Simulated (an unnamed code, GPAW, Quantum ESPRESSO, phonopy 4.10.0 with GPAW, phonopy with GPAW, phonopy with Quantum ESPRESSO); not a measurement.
# Mg (Magnesium): what a setting does to phonons from forces, part 2 of 2

Wanted: convergence of finite-displacement phonons of Mg (Magnesium).

Quantum ESPRESSO 7.5; DFT PBE, scalar-relativistic, plane waves, JTH PAW pseudopotentials (first level; the others are named where they enter).

So far, highest optical zone-centre mode (no LO-TO term) (cm⁻¹): step 5 (from forces to phonons, Quantum ESPRESSO PBE (own cell)) 251; step 7 (force constants by phonopy, cutoff 800 eV, PBE, phonopy 4.10.0 with GPAW) 248.

## 10. From forces to phonons, cutoff 200 eV

Level of this step: DFT PBE, scalar-relativistic, plane waves, GPAW PAW setups (phonopy 4.10.0 with GPAW).

phonons.py reads:

```python
import numpy as np
import phonopy

ph = phonopy.load('phonopy_disp.yaml', produce_fc=False, is_nac=False)
f = np.load('forces.npy')
ph.forces = f - f.mean(axis=1, keepdims=True)
ph.produce_force_constants()
ph.symmetrize_force_constants()
ph.run_qpoints([[0, 0, 0]])
print('THz', np.round(ph.qpoints.frequencies[0], 3))
ph.set_irreps([0, 0, 0], degeneracy_tolerance=0.05)
ph.show_irreps()
```

Run with:

```
python phonons.py
```

What it wrote:

```text
THz [-0.     0.     0.     3.797  3.797  7.464]

-------------------------------
  Irreducible representations
-------------------------------
q-point: [0. 0. 0.]
Point group: 6/mmm
Point group at q-point: 6/mmm

Original rotation matrices:

     1         2         3         4         5         6
 --------  --------  --------  --------  --------  --------
  1  0  0  -1  0  0   1 -1  0  -1  1  0   0 -1  0   0  1  0
  0  1  0   0 -1  0   1  0  0  -1  0  0   1 -1  0  -1  1  0
  0  0  1   0  0 -1   0  0  1   0  0 -1   0  0  1   0  0 -1

     7         8         9        10        11        12
 --------  --------  --------  --------  --------  --------
[...]
13        14        15        16        17        18
 --------  --------  --------  --------  --------  --------
[...]
19        20        21        22        23        24
[...]
Transformation matrix:

 1.000  0.000  0.000
 0.000  1.000  0.000
 0.000  0.000  1.000

Rotation matrices after transformation matrix:

     E         i        C6        S3        C3        S6
[...]
C2        sgh       C3        S6        C6        S3
[...]
C2''       sgv       C2'       sgd      C2''       sgv
 --------  --------  --------  --------  --------  --------
[...]
C2'       sgd      C2''       sgv       C2'       sgd
 --------  --------  --------  --------  --------  --------
[...]
1  0  0  -1  0  0   1 -1  0  -1  1  0   0 -1  0   0  1  0
  0  0 -1   0  0  1   0  0 -1   0  0  1   0  0 -1   0  0  1

Character table:

  1 (  -0.000): Not found. Try adjusting tolerance value in IRREPS.
    ( 3,   0.0) ( 3, 180.0) ( 2,   0.0) ( 2, 180.0) ( 0,   0.0) ( 0,   0.0)
    ( 1, 180.0) ( 1,   0.0) ( 0,   0.0) ( 0,   0.0) ( 2,   0.0) ( 2, 180.0)
    ( 1, 180.0) ( 1,   0.0) ( 1, 180.0) ( 1,   0.0) ( 1, 180.0) ( 1,   0.0)
[...]
4 (   3.797): E2g
[...]
6 (   7.464): B1g
[...]
( 1, 180.0) ( 1, 180.0) ( 1,   0.0) ( 1,   0.0) ( 1, 180.0) ( 1, 180.0)
    ( 1,   0.0) ( 1,   0.0) ( 1, 180.0) ( 1, 180.0) ( 1,   0.0) ( 1,   0.0)
```

The highest optical mode goes from 251.0 cm⁻¹ in the first run to 249.0 cm⁻¹ in the same cell.

## 11. The two compared: Quantum ESPRESSO PBE JTH PAW 50 (own cell) and GPAW PBE 200

Modes are paired by rank here, not by symmetry.

Numbers from this step:

* root-mean-square difference: 12.52 cm⁻¹
* largest difference: 15.26 cm⁻¹

Mode numbers are those of the first run; the acoustic modes at Γ are left out. Frequencies side by side, by row:

| q (reciprocal lattice) | mode | Quantum ESPRESSO PBE JTH PAW 50 (own cell) (cm⁻¹) | GPAW PBE 200 (cm⁻¹) |
| --- | --- | --- | --- |
| 0 0 0 | 4 | 111.4 | 126.7 |
| 0 0 0 | 5 | 111.4 | 126.7 |
| 0 0 0 | 6 | 251 | 249 |

The largest difference on the solved modes is 15.3 cm⁻¹, 6.1 % of the first level's highest frequency, between 111 and 127 cm⁻¹ as paired by rank.

## 12. Forces on displaced atoms, cutoff 300 eV

forces.py reads:

```python
import os
import numpy as np
from ase.io import read, write
from gpaw import GPAW, PW, FermiDirac
from glob import glob
from ase.parallel import parprint, world

def calculator(label):
    return GPAW(mode=PW(300), xc='PBE', kpts={'size': (15, 15, 8), 'gamma': True}, occupations=FermiDirac(0.1),
                convergence={'forces': 1e-4, 'density': 1e-7}, maxiter=200, txt=label + '.txt')

forces = []
for name in sorted(glob('POSCAR-*')):
    atoms = read(name, format='vasp')
    atoms.calc = calculator(name.replace('POSCAR', 'disp'))
    forces.append(atoms.get_forces())
    parprint(name, 'energy', round(atoms.get_potential_energy(), 6), 'eV  largest force', round(float(abs(forces[-1]).max()), 5), 'eV/A', flush=True)
if world.rank == 0:
    np.save('forces.npy', np.array(forces))
```

POSCAR reads:

```
Mg
 1.0000000000000000
     3.2174657892568850    0.0000000000000000    0.0000000000000000
    -1.6087328946284427    2.7864071093038110    0.0000000000000000
     0.0000000000000000    0.0000000000000000    5.1536025999999984
 Mg 
   2
Direct
  0.3333333333333333  0.6666666666666666  0.2500000000000000
  0.6666666666666666  0.3333333333333333  0.7500000000000000
```

displace.py reads:

```python
import phonopy
from phonopy.interface.calculator import read_crystal_structure, write_supercells_with_displacements

cell, info = read_crystal_structure('POSCAR', interface_mode='vasp')
ph = phonopy.Phonopy(cell, supercell_matrix=[1, 1, 1], primitive_matrix='P')
ph.generate_displacements(distance=0.02)
write_supercells_with_displacements('vasp', ph.supercell, ph.supercells_with_displacements)
ph.save('phonopy_disp.yaml')
print(len(ph.supercells_with_displacements), 'displaced supercells of', len(ph.supercell), 'atoms')
```

Run with:

```
python displace.py
mpirun -n 2 gpaw python forces.py
```

What it wrote:

```text
POSCAR-001 energy -2.788089 eV  largest force 0.04652 eV/A
```

The largest force component is 0.047 eV/Å.

## 13. From forces to phonons, cutoff 300 eV

phonons.py is that of step 10.

Run with:

```
python phonons.py
```

What it wrote:

```text
THz [0.    0.    0.    3.778 3.778 7.425]

-------------------------------
  Irreducible representations
-------------------------------
q-point: [0. 0. 0.]
Point group: 6/mmm
Point group at q-point: 6/mmm

Original rotation matrices:

     1         2         3         4         5         6
 --------  --------  --------  --------  --------  --------
  1  0  0  -1  0  0   1 -1  0  -1  1  0   0 -1  0   0  1  0
  0  1  0   0 -1  0   1  0  0  -1  0  0   1 -1  0  -1  1  0
  0  0  1   0  0 -1   0  0  1   0  0 -1   0  0  1   0  0 -1

     7         8         9        10        11        12
 --------  --------  --------  --------  --------  --------
[...]
13        14        15        16        17        18
 --------  --------  --------  --------  --------  --------
[...]
19        20        21        22        23        24
[...]
Transformation matrix:

 1.000  0.000  0.000
 0.000  1.000  0.000
 0.000  0.000  1.000

Rotation matrices after transformation matrix:

     E         i        C6        S3        C3        S6
[...]
C2        sgh       C3        S6        C6        S3
[...]
C2''       sgv       C2'       sgd      C2''       sgv
 --------  --------  --------  --------  --------  --------
[...]
C2'       sgd      C2''       sgv       C2'       sgd
 --------  --------  --------  --------  --------  --------
[...]
1  0  0  -1  0  0   1 -1  0  -1  1  0   0 -1  0   0  1  0
  0  0 -1   0  0  1   0  0 -1   0  0  1   0  0 -1   0  0  1

Character table:

  1 (  -0.000): Not found. Try adjusting tolerance value in IRREPS.
    ( 3,   0.0) ( 3, 180.0) ( 2,   0.0) ( 2, 180.0) ( 0,   0.0) ( 0,   0.0)
    ( 1, 180.0) ( 1,   0.0) ( 0,   0.0) ( 0,   0.0) ( 2,   0.0) ( 2, 180.0)
    ( 1, 180.0) ( 1,   0.0) ( 1, 180.0) ( 1,   0.0) ( 1, 180.0) ( 1,   0.0)
[...]
4 (   3.778): E2g
[...]
6 (   7.425): B1g
[...]
( 1, 180.0) ( 1, 180.0) ( 1,   0.0) ( 1,   0.0) ( 1, 180.0) ( 1, 180.0)
    ( 1,   0.0) ( 1,   0.0) ( 1, 180.0) ( 1, 180.0) ( 1,   0.0) ( 1,   0.0)
```

The highest optical mode goes from 251 cm⁻¹ in the first run to 248 cm⁻¹ in the same cell.

## 14. Side by side: Quantum ESPRESSO PBE JTH PAW 50 (own cell) and GPAW PBE 300

Modes are paired by rank here, not by symmetry.

Numbers from this step:

```
root-mean-square difference : 12.1 cm⁻¹
largest difference          : 14.63 cm⁻¹
```

Mode numbers are those of the first run; the acoustic modes at Γ are left out. Frequencies side by side, by row:

| q (reciprocal lattice) | mode | Quantum ESPRESSO PBE JTH PAW 50 (own cell) (cm⁻¹) | GPAW PBE 300 (cm⁻¹) |
| --- | --- | --- | --- |
| 0 0 0 | 4 | 111.4 | 126 |
| 0 0 0 | 5 | 111.4 | 126 |
| 0 0 0 | 6 | 251 | 247.7 |

The largest difference on the solved modes is 14.6 cm⁻¹, 5.8 % of the first level's highest frequency, between 111 and 126 cm⁻¹ as paired by rank.

## 15. Displaced cells, cutoff 400 eV

forces.py: that of step 12 with these lines changed.

```diff
@@ -8,3 +8,3 @@
 def calculator(label):
-    return GPAW(mode=PW(300), xc='PBE', kpts={'size': (15, 15, 8), 'gamma': True}, occupations=FermiDirac(0.1),
+    return GPAW(mode=PW(400), xc='PBE', kpts={'size': (15, 15, 8), 'gamma': True}, occupations=FermiDirac(0.1),
                 convergence={'forces': 1e-4, 'density': 1e-7}, maxiter=200, txt=label + '.txt')
```

POSCAR is that of step 12.

displace.py is that of step 12.

Run with:

```
python displace.py
mpirun -n 2 gpaw python forces.py
```

What it wrote:

```text
POSCAR-001 energy -3.137047 eV  largest force 0.04657 eV/A
```

The largest force component is 0.047 eV/Å.

## 16. From forces to phonons, cutoff 400 eV

phonons.py is that of step 13.

Run with:

```
python phonons.py
```

What it wrote:

```text
THz [-0.     0.     0.     3.802  3.802  7.422]

-------------------------------
  Irreducible representations
-------------------------------
q-point: [0. 0. 0.]
Point group: 6/mmm
Point group at q-point: 6/mmm

Original rotation matrices:

     1         2         3         4         5         6
 --------  --------  --------  --------  --------  --------
  1  0  0  -1  0  0   1 -1  0  -1  1  0   0 -1  0   0  1  0
  0  1  0   0 -1  0   1  0  0  -1  0  0   1 -1  0  -1  1  0
  0  0  1   0  0 -1   0  0  1   0  0 -1   0  0  1   0  0 -1

     7         8         9        10        11        12
 --------  --------  --------  --------  --------  --------
[...]
13        14        15        16        17        18
 --------  --------  --------  --------  --------  --------
[...]
19        20        21        22        23        24
[...]
Transformation matrix:

 1.000  0.000  0.000
 0.000  1.000  0.000
 0.000  0.000  1.000

Rotation matrices after transformation matrix:

     E         i        C6        S3        C3        S6
[...]
C2        sgh       C3        S6        C6        S3
[...]
C2''       sgv       C2'       sgd      C2''       sgv
 --------  --------  --------  --------  --------  --------
[...]
C2'       sgd      C2''       sgv       C2'       sgd
 --------  --------  --------  --------  --------  --------
[...]
1  0  0  -1  0  0   1 -1  0  -1  1  0   0 -1  0   0  1  0
  0  0 -1   0  0  1   0  0 -1   0  0  1   0  0 -1   0  0  1

Character table:

  1 (   0.000): Not found. Try adjusting tolerance value in IRREPS.
    ( 3,   0.0) ( 3, 180.0) ( 2,   0.0) ( 2, 180.0) ( 0,   0.0) ( 0,   0.0)
    ( 1, 180.0) ( 1,   0.0) ( 0,   0.0) ( 0,   0.0) ( 2,   0.0) ( 2, 180.0)
    ( 1, 180.0) ( 1,   0.0) ( 1, 180.0) ( 1,   0.0) ( 1, 180.0) ( 1,   0.0)
[...]
4 (   3.802): E2g
[...]
6 (   7.422): B1g
[...]
( 1, 180.0) ( 1, 180.0) ( 1,   0.0) ( 1,   0.0) ( 1, 180.0) ( 1, 180.0)
    ( 1,   0.0) ( 1,   0.0) ( 1, 180.0) ( 1, 180.0) ( 1,   0.0) ( 1,   0.0)
```

The highest optical mode goes from 251 cm⁻¹ in the first run to 248 cm⁻¹ in the same cell.

## 17. Side by side: Quantum ESPRESSO PBE JTH PAW 50 (own cell) and GPAW PBE 400

Modes are paired by rank here, not by symmetry.

Worked out from the results:

* root-mean-square difference: 12.75 cm⁻¹
* largest difference: 15.42 cm⁻¹

Mode numbers are those of the first run; the acoustic modes at Γ are left out. Frequencies side by side, by row:

| q (reciprocal lattice) | mode | Quantum ESPRESSO PBE JTH PAW 50 (own cell) (cm⁻¹) | GPAW PBE 400 (cm⁻¹) |
| --- | --- | --- | --- |
| 0 0 0 | 4 | 111.4 | 126.8 |
| 0 0 0 | 5 | 111.4 | 126.8 |
| 0 0 0 | 6 | 251 | 247.6 |

The largest difference on the solved modes is 15.4 cm⁻¹, 6.1 % of the first level's highest frequency, between 111 and 127 cm⁻¹ as paired by rank.

## 18. Displaced cells, cutoff 550 eV

forces.py: that of step 15 with these lines changed.

```diff
@@ -8,3 +8,3 @@
 def calculator(label):
-    return GPAW(mode=PW(400), xc='PBE', kpts={'size': (15, 15, 8), 'gamma': True}, occupations=FermiDirac(0.1),
+    return GPAW(mode=PW(550), xc='PBE', kpts={'size': (15, 15, 8), 'gamma': True}, occupations=FermiDirac(0.1),
                 convergence={'forces': 1e-4, 'density': 1e-7}, maxiter=200, txt=label + '.txt')
```

POSCAR is that of step 15.

displace.py is that of step 15.

Run with:

```
python displace.py
mpirun -n 2 gpaw python forces.py
```

What it wrote:

```text
POSCAR-001 energy -3.239249 eV  largest force 0.04667 eV/A
```

The largest force component is 0.047 eV/Å.

## 19. Force constants by phonopy, cutoff 550 eV

phonons.py is that of step 16.

Run with:

```
python phonons.py
```

What it wrote:

```text
THz [0.    0.    0.    3.806 3.806 7.437]

-------------------------------
  Irreducible representations
-------------------------------
q-point: [0. 0. 0.]
Point group: 6/mmm
Point group at q-point: 6/mmm

Original rotation matrices:

     1         2         3         4         5         6
 --------  --------  --------  --------  --------  --------
  1  0  0  -1  0  0   1 -1  0  -1  1  0   0 -1  0   0  1  0
  0  1  0   0 -1  0   1  0  0  -1  0  0   1 -1  0  -1  1  0
  0  0  1   0  0 -1   0  0  1   0  0 -1   0  0  1   0  0 -1

     7         8         9        10        11        12
 --------  --------  --------  --------  --------  --------
[...]
13        14        15        16        17        18
 --------  --------  --------  --------  --------  --------
[...]
19        20        21        22        23        24
[...]
Transformation matrix:

 1.000  0.000  0.000
 0.000  1.000  0.000
 0.000  0.000  1.000

Rotation matrices after transformation matrix:

     E         i        C6        S3        C3        S6
[...]
C2        sgh       C3        S6        C6        S3
[...]
C2''       sgv       C2'       sgd      C2''       sgv
 --------  --------  --------  --------  --------  --------
[...]
C2'       sgd      C2''       sgv       C2'       sgd
 --------  --------  --------  --------  --------  --------
[...]
1  0  0  -1  0  0   1 -1  0  -1  1  0   0 -1  0   0  1  0
  0  0 -1   0  0  1   0  0 -1   0  0  1   0  0 -1   0  0  1

Character table:

  1 (   0.000): Not found. Try adjusting tolerance value in IRREPS.
    ( 3,   0.0) ( 3, 180.0) ( 2,   0.0) ( 2, 180.0) ( 0,   0.0) ( 0,   0.0)
    ( 1, 180.0) ( 1,   0.0) ( 0,   0.0) ( 0,   0.0) ( 2,   0.0) ( 2, 180.0)
    ( 1, 180.0) ( 1,   0.0) ( 1, 180.0) ( 1,   0.0) ( 1, 180.0) ( 1,   0.0)
[...]
4 (   3.806): E2g
[...]
6 (   7.437): B1g
[...]
( 1, 180.0) ( 1, 180.0) ( 1,   0.0) ( 1,   0.0) ( 1, 180.0) ( 1, 180.0)
    ( 1,   0.0) ( 1,   0.0) ( 1, 180.0) ( 1, 180.0) ( 1,   0.0) ( 1,   0.0)
```

The highest optical mode goes from 251.0 cm⁻¹ in the first run to 248.1 cm⁻¹ in the same cell.

## 20. The two compared: Quantum ESPRESSO PBE JTH PAW 50 (own cell) and GPAW PBE 550

Modes are paired by rank here, not by symmetry.

Numbers from this step:

| Item | Value |
| --- | --- |
| root-mean-square difference | 12.81 cm⁻¹ |
| largest difference | 15.55 cm⁻¹ |

Mode numbers are those of the first run; the acoustic modes at Γ are left out. Frequencies side by side, by row:

| q (reciprocal lattice) | mode | Quantum ESPRESSO PBE JTH PAW 50 (own cell) (cm⁻¹) | GPAW PBE 550 (cm⁻¹) |
| --- | --- | --- | --- |
| 0 0 0 | 4 | 111.4 | 127 |
| 0 0 0 | 5 | 111.4 | 127 |
| 0 0 0 | 6 | 251 | 248.1 |

The largest difference on the solved modes is 15.6 cm⁻¹, 6.2 % of the first level's highest frequency, between 111 and 127 cm⁻¹ as paired by rank.

## 21. All levels side by side

Results are set side by side.

Optical modes at the zone centre, no LO-TO term. Levels:

| level | volume (Å³/atom) | highest (cm⁻¹) | median (cm⁻¹) | lowest optical (cm⁻¹) | imaginary modes |
| --- | --- | --- | --- | --- | --- |
| Quantum ESPRESSO PBE JTH PAW 50 (own cell) | 23.1 | 251 | 111.4 | 111.4 | 0 |
| GPAW PBE 800 | 23.1 | 247.9 | 127 | 127 | 0 |
| GPAW PBE 200 | 23.1 | 249 | 126.7 | 126.7 | 0 |
| GPAW PBE 300 | 23.1 | 247.7 | 126 | 126 | 0 |
| GPAW PBE 400 | 23.1 | 247.6 | 126.8 | 126.8 | 0 |
| GPAW PBE 550 | 23.1 | 248.1 | 127 | 127 | 0 |

The highest mode spans 247.6 to 251.0 cm⁻¹ over the rows.

## 22. Summary of results

| Item | Value |
| --- | --- |
| space group after relaxation | P6_3/mmc |
| highest and lowest optical mode, Quantum ESPRESSO PBE JTH PAW 50 (own cell) | 251 and 111 cm⁻¹ |
| highest and lowest optical mode, GPAW PBE 800 | 248 and 127 cm⁻¹ |
| highest and lowest optical mode, GPAW PBE 200 | 249 and 127 cm⁻¹ |
| highest and lowest optical mode, GPAW PBE 300 | 248 and 126 cm⁻¹ |
| highest and lowest optical mode, GPAW PBE 400 | 248 and 127 cm⁻¹ |
| highest and lowest optical mode, GPAW PBE 550 | 248 and 127 cm⁻¹ |
| highest optical zone-centre mode (no LO-TO term) (first level) | 251.0 cm⁻¹ |

In words: Beside GPAW PBE 800, GPAW PBE 200, GPAW PBE 300, GPAW PBE 400 and GPAW PBE 550 hold all modes within the tolerance of 3 cm⁻¹, so every setting tried is enough at that level. Against the plane-wave reference GPAW PBE 800 misses by 5.1 % of its highest frequency (root mean square), an offset that the series doesn't resolve (program, basis, potentials). With Quantum ESPRESSO PBE the optical modes of Mg (Magnesium) at the zone centre run from 111 to 251 cm⁻¹, so it is stable at Γ. No row of the table has an imaginary mode at the zone centre; other wavevectors were not solved. All members share one cell. These are harmonic frequencies at zero temperature: anharmonic shifts and linewidths and thermal expansion are left out. In a metal the frequencies hang on the k mesh and the smearing, most of all near Kohn anomalies. The electrons are smeared by 0.1 eV in the forces, which acts like an electron temperature; in a metal or semimetal, modes can move by several per cent with it and with the k mesh.

[Host names and launcher messages were left out of these logs when they were recorded.]

[Logs are printed without paths, hosts, clocks, repeated set-up lines and the standing remarks that a program may print on its own settings, such as how far it seeks lower states.]

[Hosts, paths, dates, database ids (printed as entryN), source tags and the programs' standing remarks are cut or masked in the printed files.]
